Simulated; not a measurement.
# Ru_Mg (+2) in a 54-atom cell of MgO (Fm-3m)

Aim: the structure, spin and electronic states of Ru_Mg in MgO (Fm-3m) with charge +2. The model is a cell of 54 host atoms with 1 Mg taken out and 1 Ru put in.

Method: plane-wave PAW DFT, r2SCAN; relaxation and single points of a defect supercell at fixed charge in a uniform background.

## 1. Starting point

The cell holds 54 atoms: 26 Mg, 27 O and 1 Ru. Cell: a = 8.925 Å, b = 8.925 Å, c = 8.925 Å, α = 60.0°, β = 60.0°, γ = 60.0°. It derives from MgO (space group Fm-3m). Nearest the centre at fractional (0.667, 0.667, 0.333): Ru51 at 0.00 Å, O28 at 2.10 Å, O32 at 2.10 Å, O44 at 2.10 Å, O50 at 2.10 Å, O46 at 2.10 Å, O34 at 2.10 Å, Mg35 at 2.98 Å. The cell carries charge +2.

Screening for the image-charge correction: ε∞ = 3.24, ε0 = 10.37, from a response run on this crystal (DFPT, PBEsol) at that run's own cell.

The cell's shortest repeat is 8.9 Å.

Spin is on, and the cell's moment is fixed at 4 μB.

## 2. Geometry, r2SCAN

Random displacements of about 0.05 Å break the site symmetry at the start, so that the relaxation can reach a distorted minimum if there is one. Forces are taken at one point at (¼, ¼, ¼). The cell holds 2 electrons fewer than the neutral one, with a uniform background that keeps it neutral on the whole. The moment is locked at 4 μB to get this spin state; other moments, where tried, are runs of their own.

Contents of qp2_M4.relax/input.yaml:

```yaml
crystal:
  lattice:
    - [0.0, 6.31124291, 6.31124291]
    - [6.31124291, 0.0, 6.31124291]
    - [6.31124291, 6.31124291, 0.0]
  atoms:
    - { symbol: Mg, position: [0.0, 0.0, 0.0] }
    - { symbol: O, position: [0.16666667, 0.16666667, 0.16666667] }
    - { symbol: Mg, position: [0.0, 0.0, 0.33333333] }
    - { symbol: O, position: [0.16666667, 0.16666667, 0.5] }
    - { symbol: Mg, position: [0.0, 0.0, 0.66666667] }
    - { symbol: O, position: [0.16666667, 0.16666667, 0.83333333] }
    - { symbol: Mg, position: [0.0, 0.33333333, 0.0] }
    - { symbol: O, position: [0.16666667, 0.5, 0.16666667] }
    - { symbol: Mg, position: [0.0, 0.33333333, 0.33333333] }
    - { symbol: O, position: [0.16666667, 0.5, 0.5] }
    - { symbol: Mg, position: [0.0, 0.33333333, 0.66666667] }
    - { symbol: O, position: [0.16666667, 0.5, 0.83333333] }
    - { symbol: Mg, position: [0.0, 0.66666667, 0.0] }
    - { symbol: O, position: [0.16666667, 0.83333333, 0.16666667] }
    - { symbol: Mg, position: [0.0, 0.66666667, 0.33333333] }
    - { symbol: O, position: [0.16666667, 0.83333333, 0.5] }
    - { symbol: Mg, position: [0.0, 0.66666667, 0.66666667] }
    - { symbol: O, position: [0.16666667, 0.83333333, 0.83333333] }
    - { symbol: Mg, position: [0.33333333, 0.0, 0.0] }
    - { symbol: O, position: [0.5, 0.16666667, 0.16666667] }
    - { symbol: Mg, position: [0.33333333, 0.0, 0.33333333] }
    - { symbol: O, position: [0.5, 0.16666667, 0.5] }
    - { symbol: Mg, position: [0.33333333, 0.0, 0.66666667] }
    - { symbol: O, position: [0.5, 0.16666667, 0.83333333] }
    - { symbol: Mg, position: [0.33333333, 0.33333333, 0.0] }
    - { symbol: O, position: [0.5, 0.5, 0.16666667] }
    - { symbol: Mg, position: [0.33333333, 0.33333333, 0.33333333] }
    - { symbol: O, position: [0.5, 0.5, 0.5] }
    - { symbol: Mg, position: [0.33333333, 0.33333333, 0.66666667] }
    - { symbol: O, position: [0.5, 0.5, 0.83333333] }
    - { symbol: Mg, position: [0.33333333, 0.66666667, 0.0] }
    - { symbol: O, position: [0.5, 0.83333333, 0.16666667] }
    - { symbol: Mg, position: [0.33333333, 0.66666667, 0.33333333] }
    - { symbol: O, position: [0.5, 0.83333333, 0.5] }
    - { symbol: Mg, position: [0.33333333, 0.66666667, 0.66666667] }
    - { symbol: O, position: [0.5, 0.83333333, 0.83333333] }
    - { symbol: Mg, position: [0.66666667, 0.0, 0.0] }
    - { symbol: O, position: [0.83333333, 0.16666667, 0.16666667] }
    - { symbol: Mg, position: [0.66666667, 0.0, 0.33333333] }
    - { symbol: O, position: [0.83333333, 0.16666667, 0.5] }
    - { symbol: Mg, position: [0.66666667, 0.0, 0.66666667] }
    - { symbol: O, position: [0.83333333, 0.16666667, 0.83333333] }
    - { symbol: Mg, position: [0.66666667, 0.33333333, 0.0] }
    - { symbol: O, position: [0.83333333, 0.5, 0.16666667] }
    - { symbol: Mg, position: [0.66666667, 0.33333333, 0.33333333] }
    - { symbol: O, position: [0.83333333, 0.5, 0.5] }
    - { symbol: Mg, position: [0.66666667, 0.33333333, 0.66666667] }
    - { symbol: O, position: [0.83333333, 0.5, 0.83333333] }
    - { symbol: Mg, position: [0.66666667, 0.66666667, 0.0] }
    - { symbol: O, position: [0.83333333, 0.83333333, 0.16666667] }
    - { symbol: Ru, position: [0.66666667, 0.66666667, 0.33333333], spin: 4.0 }
    - { symbol: O, position: [0.83333333, 0.83333333, 0.5] }
    - { symbol: Mg, position: [0.66666667, 0.66666667, 0.66666667] }
    - { symbol: O, position: [0.83333333, 0.83333333, 0.83333333] }
  host:
    repeats: [3, 3, 3]
    atoms:
      - { symbol: Mg, position: [0.0, 0.0, 0.0] }
      - { symbol: O, position: [0.5, 0.5, 0.5] }
total_charge: 2
basis:
  ecutwfc: 500
  xc_grid: 2
hamiltonian:
  xc: r2scan
  pseudopotentials: { kind: paw, paw: { folder: soft_1 } }
kpoints:
  mp_grid: { grid: [1, 1, 1], shift: [0.25, 0.25, 0.25] }
magnetization:
  spin_polarized: true
  initial_magnetization: 4
  spin_locking: { lock_magnetization: hard }
scf:
  occupations: { method: fixed }
  max_iter: 80
output:
  forces: true
  charged_corrections:
    epsilon: 3.24
    static_epsilon: 10.37
    defect_position: [0.666667, 0.666667, 0.333333]
relax:
  f_tol: 0.02
  max_steps: 80
  random_displacement: { amplitude: 0.05, seed: 7943 }
checkpoint:
  write: "../qp2_M4.relax.run"
  compress: false
  write_wavefunctions: true
  write_every: 100000
```

Started as:

```sh
$ dft run input.yaml --threads 4 --pin off --max-ram 15073MiB --backend cpu --events-out ev --progress --plain --runs-dir out
```

Numbers of over 12 decimals in the logs are rounded to 6 here.

Output:

```text
[... repeated set-up lines and file paths are left out, and long positions are rounded to six places ...]
Warning: This run holds its total moment fixed (magnetization.spin_locking.lock_magnetization: hard) and mixes its density by anderson or broyden (scf.mixing.algorithm, typed or taken by auto). [...]
Engine: dft, aarch64-unknown-linux-gnu
Pseudopotentials: kind: paw
Pseudopotential: Mg, paw, valence charge 10, recommended cutoff 500 eV (meta_gga), soft_1/Mg.paw
Pseudopotential: O, paw, valence charge 6, recommended cutoff 500 eV (meta_gga), soft_1/O.paw
Pseudopotential: Ru, paw, valence charge 16, recommended cutoff 500 eV (meta_gga), soft_1/Ru.paw
Functional definition: r2SCAN
  parameter k0 = 0.174
  parameter k1 = 0.065
  parameter a1 = 4.9479
  exchange = r2scan_x(k0 = k0, k1 = k1, a1 = a1)
  correlation = r2scan_c
Crystal: 54 atoms, lattice volume = 502.776 Å³
Basis set: ecut = 500 eV, 12675 PW (Γ), exchange–correlation on 144×144×144 points (8 copies of the dense FFT grid, shifted against one another)
Bands: 274, of which v1, the nominal top of the filled ones, is band 218 counted from 1 (217 counted from 0)
Symmetry: 1 space group operations
k-points: 1
Non-local potential: Mg, projectors of the file, l = 0: 3, l = 1: 2, l = 2: 1
Non-local potential: O, projectors of the file, l = 0: 2, l = 1: 2, l = 2: 1
Non-local potential: Ru, projectors of the file, l = 0: 3, l = 1: 2, l = 2: 2, l = 3: 1
PAW form: soft (Blöchl's): semilocal exchange-correlation on the pseudo side does not see the compensation charge
PAW frozen core: Mg, regenerated for the run's functional (the file was generated under x = pbe(κ = 0.804, μ = 0.219515), c = pbe(β = 0.066725))
PAW frozen core: O, regenerated for the run's functional (the file was generated under x = pbe(κ = 0.804, μ = 0.219515), c = pbe(β = 0.066725))
PAW frozen core: Ru, regenerated for the run's functional (the file was generated under x = pbe(κ = 0.804, μ = 0.219515), c = pbe(β = 0.066725))
PAW one-centre angular grid: Mg, 302 points (default); XC on 224 Gauss nodes
PAW one-centre angular grid: O, 302 points (default); XC on 160 Gauss nodes
PAW one-centre angular grid: Ru, 590 points (default); XC on 160 Gauss nodes
Initial density: superposition of atomic densities (chi_scale 0.1, normalization cell, long waves kept (reshape's long-wave potential 0.23 eV rms))
Starting moments: Σ|m| = 4 μB on 1 of 54 sites
Initial wavefunctions: pseudopotential atomic-orbital guess
Functional: x = r2scan, c = r2scan; τ floored in thin density (d = 2e-4 eV/Å³)
SCF iter   1: F=—  HF=-71430.428031 eV  |F-HF|=—  |Δ(HF+E_count)|=         —  Δρ=6.67e-2 (↑6.67e-2 ↓4.87e-2)  dr2=8.51e1  dr2_τ=9.79e-1  dr2_m=2.30e0  M=4.000 μB ∫|m|=4.161 μB  β_m=1.20  ethr=3.10e-3  ⟨swp⟩=5.0  Hψ=1569  notcnv=0  defer=99
preconditioner: auto → Resta (q_TF=auto, 2.664 Å⁻¹)  ε∞=3.2  [insulator: Δε(μ)=1.106 eV  Ē_g=16.705 eV  n_scr=168 (ndim 8)  ℏωp=24.6 eV  f_vac=0.000  ε∞_Penn≈3.2]
spin=Collinear: Resta preconditioning applied to the charge; magnetization (m = ρ↑ − ρ↓) channel mixes plain (no charge-response kernel on spin).
SCF iter   2: F=—  HF=-71425.497396 eV  |F-HF|=—  |Δ(HF+E_count)|=    4.93e0  Δρ=3.58e-2 (↑3.58e-2 ↓3.52e-2)  dr2=1.67e1  dr2_τ=3.89e-1  dr2_m=8.97e-1  M=4.000 μB ∫|m|=4.170 μB  β_m=1.20  ethr=3.10e-3  ⟨swp⟩=3.5  Hψ=989  notcnv=0  defer=106  κ⁻¹=1.0e0(r=1)
SCF iter   3: F=—  HF=-71426.802158 eV  |F-HF|=—  |Δ(HF+E_count)|=    1.30e0  Δρ=2.25e-2 (↑2.11e-2 ↓2.25e-2)  dr2=6.15e0  dr2_τ=6.74e-2  dr2_m=1.85e-1  M=4.000 μB ∫|m|=4.247 μB  β_m=1.20  ethr=3.10e-3  ⟨swp⟩=2.5  Hψ=1012  notcnv=0  defer=105  κ⁻¹=1.0e-1(r=2)
SCF iter   4: F=—  HF=-71428.445956 eV  |F-HF|=—  |Δ(HF+E_count)|=    1.64e0  Δρ=1.20e-2 (↑1.15e-2 ↓1.20e-2)  dr2=1.94e0  dr2_τ=2.99e-2  dr2_m=8.15e-3  M=4.000 μB ∫|m|=4.247 μB  β_m=1.20  ethr=1.41e-3  ⟨swp⟩=2.0  Hψ=914  notcnv=0  defer=107  κ⁻¹=1.8e-2(r=3)
SCF iter   5: F=—  HF=-71429.380717 eV  |F-HF|=—  |Δ(HF+E_count)|=   9.35e-1  Δρ=8.84e-3 (↑8.84e-3 ↓5.71e-3)  dr2=4.61e-1  dr2_τ=1.49e-2  dr2_m=8.41e-2  M=4.000 μB ∫|m|=4.219 μB  β_m=1.20  ethr=4.45e-4  ⟨swp⟩=2.5  Hψ=950  notcnv=0  defer=107  κ⁻¹=2.3e-3(r=4)
SCF iter   6: F=—  HF=-71429.434134 eV  |F-HF|=—  |Δ(HF+E_count)|=   5.34e-2  Δρ=7.74e-3 (↑7.74e-3 ↓4.11e-3)  dr2=3.56e-1  dr2_τ=6.57e-3  dr2_m=2.95e-2  M=4.000 μB ∫|m|=4.208 μB  β_m=1.20  ethr=1.06e-4  ⟨swp⟩=2.0  Hψ=943  notcnv=0  defer=108  κ⁻¹=8.3e-4(r=5)
SCF iter   7: F=—  HF=-71429.434950 eV  |F-HF|=—  |Δ(HF+E_count)|=   8.16e-4  Δρ=6.86e-3 (↑6.86e-3 ↓3.86e-3)  dr2=2.66e-1  dr2_τ=4.08e-3  dr2_m=2.07e-2  M=4.000 μB ∫|m|=4.201 μB  β_m=1.20  ethr=8.16e-5  ⟨swp⟩=3.0  Hψ=877  notcnv=0  defer=108  κ⁻¹=3.0e-4(r=6)
SCF iter   8: F=—  HF=-71429.442171 eV  |F-HF|=—  |Δ(HF+E_count)|=   7.22e-3  Δρ=7.40e-3 (↑7.40e-3 ↓3.46e-3)  dr2=2.79e-1  dr2_τ=4.62e-3  dr2_m=2.77e-2  M=4.000 μB ∫|m|=4.223 μB  β_m=1.20  ethr=6.11e-5  ⟨swp⟩=2.0  Hψ=944  notcnv=0  defer=108  κ⁻¹=1.1e-4(r=7)
SCF iter   9: F=—  HF=-71429.442158 eV  |F-HF|=—  |Δ(HF+E_count)|=   1.39e-5  Δρ=7.39e-3 (↑7.39e-3 ↓3.46e-3)  dr2=2.79e-1  dr2_τ=4.57e-3  dr2_m=2.76e-2  M=4.000 μB ∫|m|=4.223 μB  β_m=1.20  ethr=6.11e-5  ⟨swp⟩=1.0  Hψ=448  notcnv=0  defer=105  κ⁻¹=7.4e-9(r=8)
SCF iter  10: F=—  HF=-71429.438218 eV  |F-HF|=—  |Δ(HF+E_count)|=   3.94e-3  Δρ=6.03e-3 (↑6.03e-3 ↓3.47e-3)  dr2=2.16e-1  dr2_τ=3.55e-3  dr2_m=1.51e-2  M=4.000 μB ∫|m|=4.225 μB  β_m=1.20  ethr=6.11e-5  ⟨swp⟩=2.0  Hψ=650  notcnv=0  defer=108  κ⁻¹=2.5e-7(r=8)
SCF iter  11: F=—  HF=-71429.425439 eV  |F-HF|=—  |Δ(HF+E_count)|=   1.28e-2  Δρ=3.77e-3 (↑3.77e-3 ↓1.94e-3)  dr2=4.19e-2  dr2_τ=3.00e-3  dr2_m=2.41e-2  M=4.000 μB ∫|m|=4.236 μB  β_m=1.20  ethr=4.96e-5  ⟨swp⟩=3.0  Hψ=1065  notcnv=0  defer=108  κ⁻¹=5.8e-7(r=8)
SCF iter  12: F=—  HF=-71429.460251 eV  |F-HF|=—  |Δ(HF+E_count)|=   3.48e-2  Δρ=4.48e-3 (↑4.48e-3 ↓8.88e-4)  dr2=5.61e-2  dr2_τ=2.77e-3  dr2_m=2.49e-2  M=4.000 μB ∫|m|=4.234 μB  β_m=1.20  ethr=9.60e-6  ⟨swp⟩=3.0  Hψ=1203  notcnv=0  defer=108  κ⁻¹=1.0e-6(r=8)
SCF iter  13: F=—  HF=-71429.469238 eV  |F-HF|=—  |Δ(HF+E_count)|=   8.99e-3  Δρ=3.52e-3 (↑3.52e-3 ↓5.48e-4)  dr2=3.33e-2  dr2_τ=1.69e-3  dr2_m=1.58e-2  M=4.000 μB ∫|m|=4.228 μB  β_m=1.20  ethr=9.60e-6  ⟨swp⟩=3.0  Hψ=875  notcnv=0  defer=108  κ⁻¹=4.7e-6(r=8)
SCF iter  14: F=—  HF=-71429.481428 eV  |F-HF|=—  |Δ(HF+E_count)|=   1.22e-2  Δρ=6.73e-3 (↑6.73e-3 ↓4.35e-4)  dr2=1.25e-1  dr2_τ=5.44e-3  dr2_m=5.32e-2  M=4.000 μB ∫|m|=4.207 μB  β_m=1.20  ethr=7.63e-6  ⟨swp⟩=3.0  Hψ=1063  notcnv=0  defer=108  κ⁻¹=8.4e-3(r=7)
[...]
SCF iter   1: F=—  HF=-71431.713202 eV  |F-HF|=—  |Δ(HF+E_count)|=         —  Δρ=1.33e-4 (↑1.20e-4 ↓1.33e-4)  dr2=1.54e-4  dr2_τ=3.32e-4  dr2_m=1.68e-5  M=4.000 μB ∫|m|=4.167 μB  β_m=1.20  ethr=3.89e-7  ⟨swp⟩=4.0  Hψ=982  notcnv=0  defer=108
SCF iter   2: F=—  HF=-71431.713185 eV  |F-HF|=—  |Δ(HF+E_count)|=   1.69e-5  Δρ=8.12e-5 (↑8.12e-5 ↓7.75e-5)  dr2=7.34e-5  dr2_τ=1.46e-6  dr2_m=2.30e-7  M=4.000 μB ∫|m|=4.167 μB  β_m=1.20  ethr=3.54e-8  ⟨swp⟩=2.0  Hψ=997  notcnv=0  defer=102  κ⁻¹=1.0e0(r=1)
SCF iter   3: F=—  HF=-71431.713801 eV  |F-HF|=—  |Δ(HF+E_count)|=   6.16e-4  Δρ=5.00e-5 (↑4.89e-5 ↓5.00e-5)  dr2=2.68e-5  dr2_τ=5.53e-7  dr2_m=4.19e-8  M=4.000 μB ∫|m|=4.167 μB  β_m=1.20  ethr=1.68e-8  ⟨swp⟩=1.5  Hψ=529  notcnv=0  defer=99  κ⁻¹=3.8e-2(r=2)
SCF iter   4: F=—  HF=-71431.713810 eV  |F-HF|=—  |Δ(HF+E_count)|=   8.63e-6  Δρ=1.64e-5 (↑1.55e-5 ↓1.64e-5)  dr2=2.91e-6  dr2_τ=6.27e-8  dr2_m=3.18e-8  M=4.000 μB ∫|m|=4.167 μB  β_m=1.20  ethr=6.14e-9  ⟨swp⟩=2.0  Hψ=850  notcnv=0  defer=99  κ⁻¹=3.7e-3(r=3)
SCF iter   5: F=—  HF=-71431.713811 eV  |F-HF|=—  |Δ(HF+E_count)|=   1.36e-6  Δρ=6.34e-6 (↑6.09e-6 ↓6.34e-6)  dr2=3.87e-7  dr2_τ=8.74e-9  dr2_m=9.16e-9  M=4.000 μB ∫|m|=4.167 μB  β_m=1.20  ethr=6.67e-10  ⟨swp⟩=2.0  Hψ=859  notcnv=0  defer=99  κ⁻¹=9.3e-4(r=4)
SCF iter   6: F=—  HF=-71431.713811 eV  |F-HF|=—  |Δ(HF+E_count)|=   1.85e-7  Δρ=4.05e-6 (↑3.87e-6 ↓4.05e-6)  dr2=1.45e-7  dr2_τ=2.60e-9  dr2_m=1.06e-9  M=4.000 μB ∫|m|=4.167 μB  β_m=1.20  ethr=2.29e-11  ⟨swp⟩=3.0  Hψ=1428  notcnv=0  κ⁻¹=1.6e-4(r=5)
SCF iter   7: F=-71431.713811 eV  HF=-71431.713811 eV  |F-HF|=1.11e-8  |Δ(HF+E_count)|=   7.35e-8  Δρ=1.66e-6 (↑1.63e-6 ↓1.66e-6)  dr2=2.69e-8  dr2_τ=7.40e-10  dr2_m=4.19e-10  M=4.000 μB ∫|m|=4.167 μB  ethr=2.29e-11  ⟨swp⟩=3.0  Hψ=1411  notcnv=0
SCF 8 converged in 7 iterations: F = -71431.713811 eV  dr2 = 2.69e-8
relax step   8: F+E_penalty+E_count = -71431.71381136 eV  Δ(F+E_penalty+E_count) = -1.123e-4 eV  max|allowed force component| = 1.597e-2 eV/Å  Δτ_max = 0.0034 Å  (7 SCF iters, accepted)
NSCF: frozen V_eff on 1 k-points
the band table was solved once a step of the walk had ended and its energy, with any forces and stress, was formed, with the checks that follow a solve (2307 applications of the Hamiltonian). They found nothing against the state; [...]
iter 1 solved again at ethr=6.18e-12 eV; its pass at ethr=3.10e-3 eV (dr2=2.70e-8 eV) is discarded
SCF iter   1: F=—  HF=-71431.713811 eV  |F-HF|=—  |Δ(HF+E_count)|=         —  Δρ=1.66e-6 (↑1.63e-6 ↓1.66e-6)  dr2=2.69e-8  dr2_τ=7.40e-10  dr2_m=4.20e-10  M=4.000 μB ∫|m|=4.167 μB  β_m=1.20  ethr=6.18e-12  ⟨swp⟩=1.0  Hψ=1528  notcnv=0
SCF iter   2: F=-71431.713811 eV  HF=-71431.713811 eV  |F-HF|=6.88e-9  |Δ(HF+E_count)|=   6.32e-9  Δρ=1.20e-6 (↑1.20e-6 ↓1.20e-6)  dr2=1.54e-8  dr2_τ=2.88e-10  dr2_m=1.06e-11  M=4.000 μB ∫|m|=4.167 μB  ethr=6.17e-12  ⟨swp⟩=2.0  Hψ=992  notcnv=0
SCF 9 converged in 2 iterations: F = -71431.713811 eV  dr2 = 1.54e-8
NSCF: frozen V_eff on 1 k-points
the band table was solved once a step of the walk had ended and its energy, with any forces and stress, was formed, with the checks that follow a solve (1582 applications of the Hamiltonian). They found nothing against the state; [...]
SCF converged after 2 iterations
Stability not checked: this state was not tested for a lower state beside it, because the mixer in use, unlike msr1, does not test its closes by its own steps (another_mixer; see scf.mixing.algorithm and scf.lower_state_search)
Magnetization: 4.0000 μB (220.0000 up, 216.0000 down)
Absolute magnetization: 4.1653 μB (∫|ρ↑−ρ↓|, with the PAW one-centre terms)
Spin contamination: 0.0145 ħ² per cell (⟨S²⟩ above its minimum at these occupations)
Per-site moments (μB) at R_I (Å): [(0.00336336, 0.841620), (-0.00190139, 0.852121), (1.3519414664825421e-5, 0.866501), [... 51 left out ...]
Free energy (F): -71431.713811 eV
Harris-Foulkes:  -71431.713811 eV  (|F-HF|=6.88e-9)
Internal energy: -71431.713811 eV  (E = F + TS)
E sigma→0 (E₀):  -71431.713811 eV
Fermi energy:    10.070845 (↑ 10.175819, ↓ 8.077598) eV
--- Per-component energies (eV) ---
  E_band       = -8268.359978
  E_kinetic    = 6961.878114
  E_local      = -45840.409757  (includes V_loc(G=0)·N_el)
  E_nonlocal   = 6875.648296
  E_hartree    = 15254.314625
  E_xc         = -2781.814301
  E_vxc        = -4010.467739  (∫ρ·V_xc dr)
  E_paw        = -15884.003660  (= ΣΔE_a)
  E_vpaw       = -3021.589417  (= ΣTr[D̂ρ^β])
  E_aug_tail   = 0.008763  (compensation charges beyond the density's cutoff)
  E_vtau       = 257.942096  (kinetic-family band-sum trace: ∫τ·v_τ [+ j·A + Jᵃ·Aᵃ] dr)
  E_ewald      = -36015.481118
  E_core_change = -1.854772  (= ΣΔE_core)
  E_smearing   = -0.000000  (= −TS)
  E_closure    = 0.000000  (closes the sum)
  E_deformation_potential = 37.371833  (in the stress; not in F)
  Σ components = -71431.713811   (vs F -71431.713811, Δ=0.00e0)
--- Forces (eV/Å), atoms counted from 1 ---
  atom   1  Mg    -0.00017522    -0.00043647    -0.00166835
  atom   2  O      0.00040604    -0.00227024     0.00011113
  [... 25 atoms left out ...]
  atom  28  O      0.00076499    -0.00094771     0.00839720
  [... 3 atoms left out ...]
  atom  32  O     -0.00019283     0.01399311     0.00003155
  [... 1 atom left out ...]
  atom  34  O     -0.00681476    -0.00045410    -0.00032054
  atom  35  Mg    -0.00109619    -0.00041771     0.00182373
  [... 8 atoms left out ...]
  atom  44  O      0.00772075    -0.00045027     0.00028652
  [... 1 atom left out ...]
  atom  46  O      0.00088197    -0.01627572     0.00034553
  atom  47  Mg    -0.00017895    -0.00247440     0.00408252
  [... 2 atoms left out ...]
  atom  50  O     -0.00069213     0.00138502    -0.00752453
  atom  51  Ru    -0.00008136     0.00298546     0.00036720
  [... 1 atom left out ...]
  atom  53  Mg    -0.00454822    -0.00339008    -0.00002135
  [... 1 atom left out ...]
  max |Σ_I F_I| component: 1.58e-2 eV/Å
--- Charged-cell corrections in eV (Makov–Payne, q = +2.000 e, ε = 10.370) ---
  F (periodic)     = -71431.713811  (uncorrected; the corrections below are reported, never added to it)
  E_corr1          = +1.008752  (monopole, q²α_M/2εL)
  F Makov-Payne    = -71430.705059  (F + E_corr1; no measured alignment; for a localised charge, not one spread in a band: unchecked)
  no potential alignment in this run, which stands beside a crystal: run the host's input off dft write-host-input, and read the two finished runs by dft place-levels (neither reads a slab, a wire or a sheet, whose cell leaves a vacuum)
--- Band table (eV) ---
  k-point 0 ↑: bands = ["-68.6092", "-66.8610", "-66.8588", "-66.8446", [... 266 left out ...] "21.7158", "21.7372", "21.7651", "21.8429"]
  k-point 0 ↓: bands = ["-66.8606", "-66.8584", "-66.8439", "-66.8416", [... 266 left out ...] "21.7582", "21.7868", "21.8094", "21.9386"]
--- Relaxed structure (8 steps of the walk, 8 accepted, 0 SCFs on fresh bases) ---
  F+E_penalty+E_count = -71431.71381136 eV   max|allowed force component| = 1.597e-2 eV/Å
  atoms:
    - { symbol: Mg, position: [0.003839, 0.005015, -0.004625] }
    - { symbol: O, position: [0.166337, 0.167538, 0.165953] }
    [... 25 atoms left out ...]
    - { symbol: O, position: [0.490456, 0.491654, 0.508744] }
    [... 3 atoms left out ...]
    - { symbol: O, position: [0.508143, 0.826145, 0.174857] }
    [... 1 atom left out ...]
    - { symbol: O, position: [0.507788, 0.825620, 0.490917] }
    - { symbol: Mg, position: [0.326459, 0.663013, 0.672689] }
    [... 8 atoms left out ...]
    - { symbol: O, position: [0.824880, 0.509415, 0.174934] }
    [... 1 atom left out ...]
    - { symbol: O, position: [0.824519, 0.508889, 0.490986] }
    - { symbol: Mg, position: [0.661815, 0.327661, 0.672706] }
    [... 2 atoms left out ...]
    - { symbol: O, position: [0.842162, 0.843413, 0.157100] }
    - { symbol: Ru, position: [0.666323, 0.667521, 0.332921] }
    [... 1 atom left out ...]
    - { symbol: Mg, position: [0.666362, 0.667512, 0.672682] }
    [... 1 atom left out ...]
```

Run time: 3.6 min. Hardware: 4 threads of Arm Neoverse V2, shared host; peak memory 2.5 GiB.

(Continued in part 2 of 2.)

[Logs are printed without paths, hosts, clocks, repeated set-up lines and the standing remarks that a program may print on its own settings, such as how far it seeks lower states.]

[Hosts, paths, dates, database ids (printed as entryN), source tags and the programs' standing remarks are cut or masked in the printed files.]

[A defect's name tells the site on which it was built; relaxed atoms can leave that site.]

[For some hosts the program warned that the k-mesh of the response run may be too coarse for force constants and the static dielectric constant; such warnings are not shown here.]
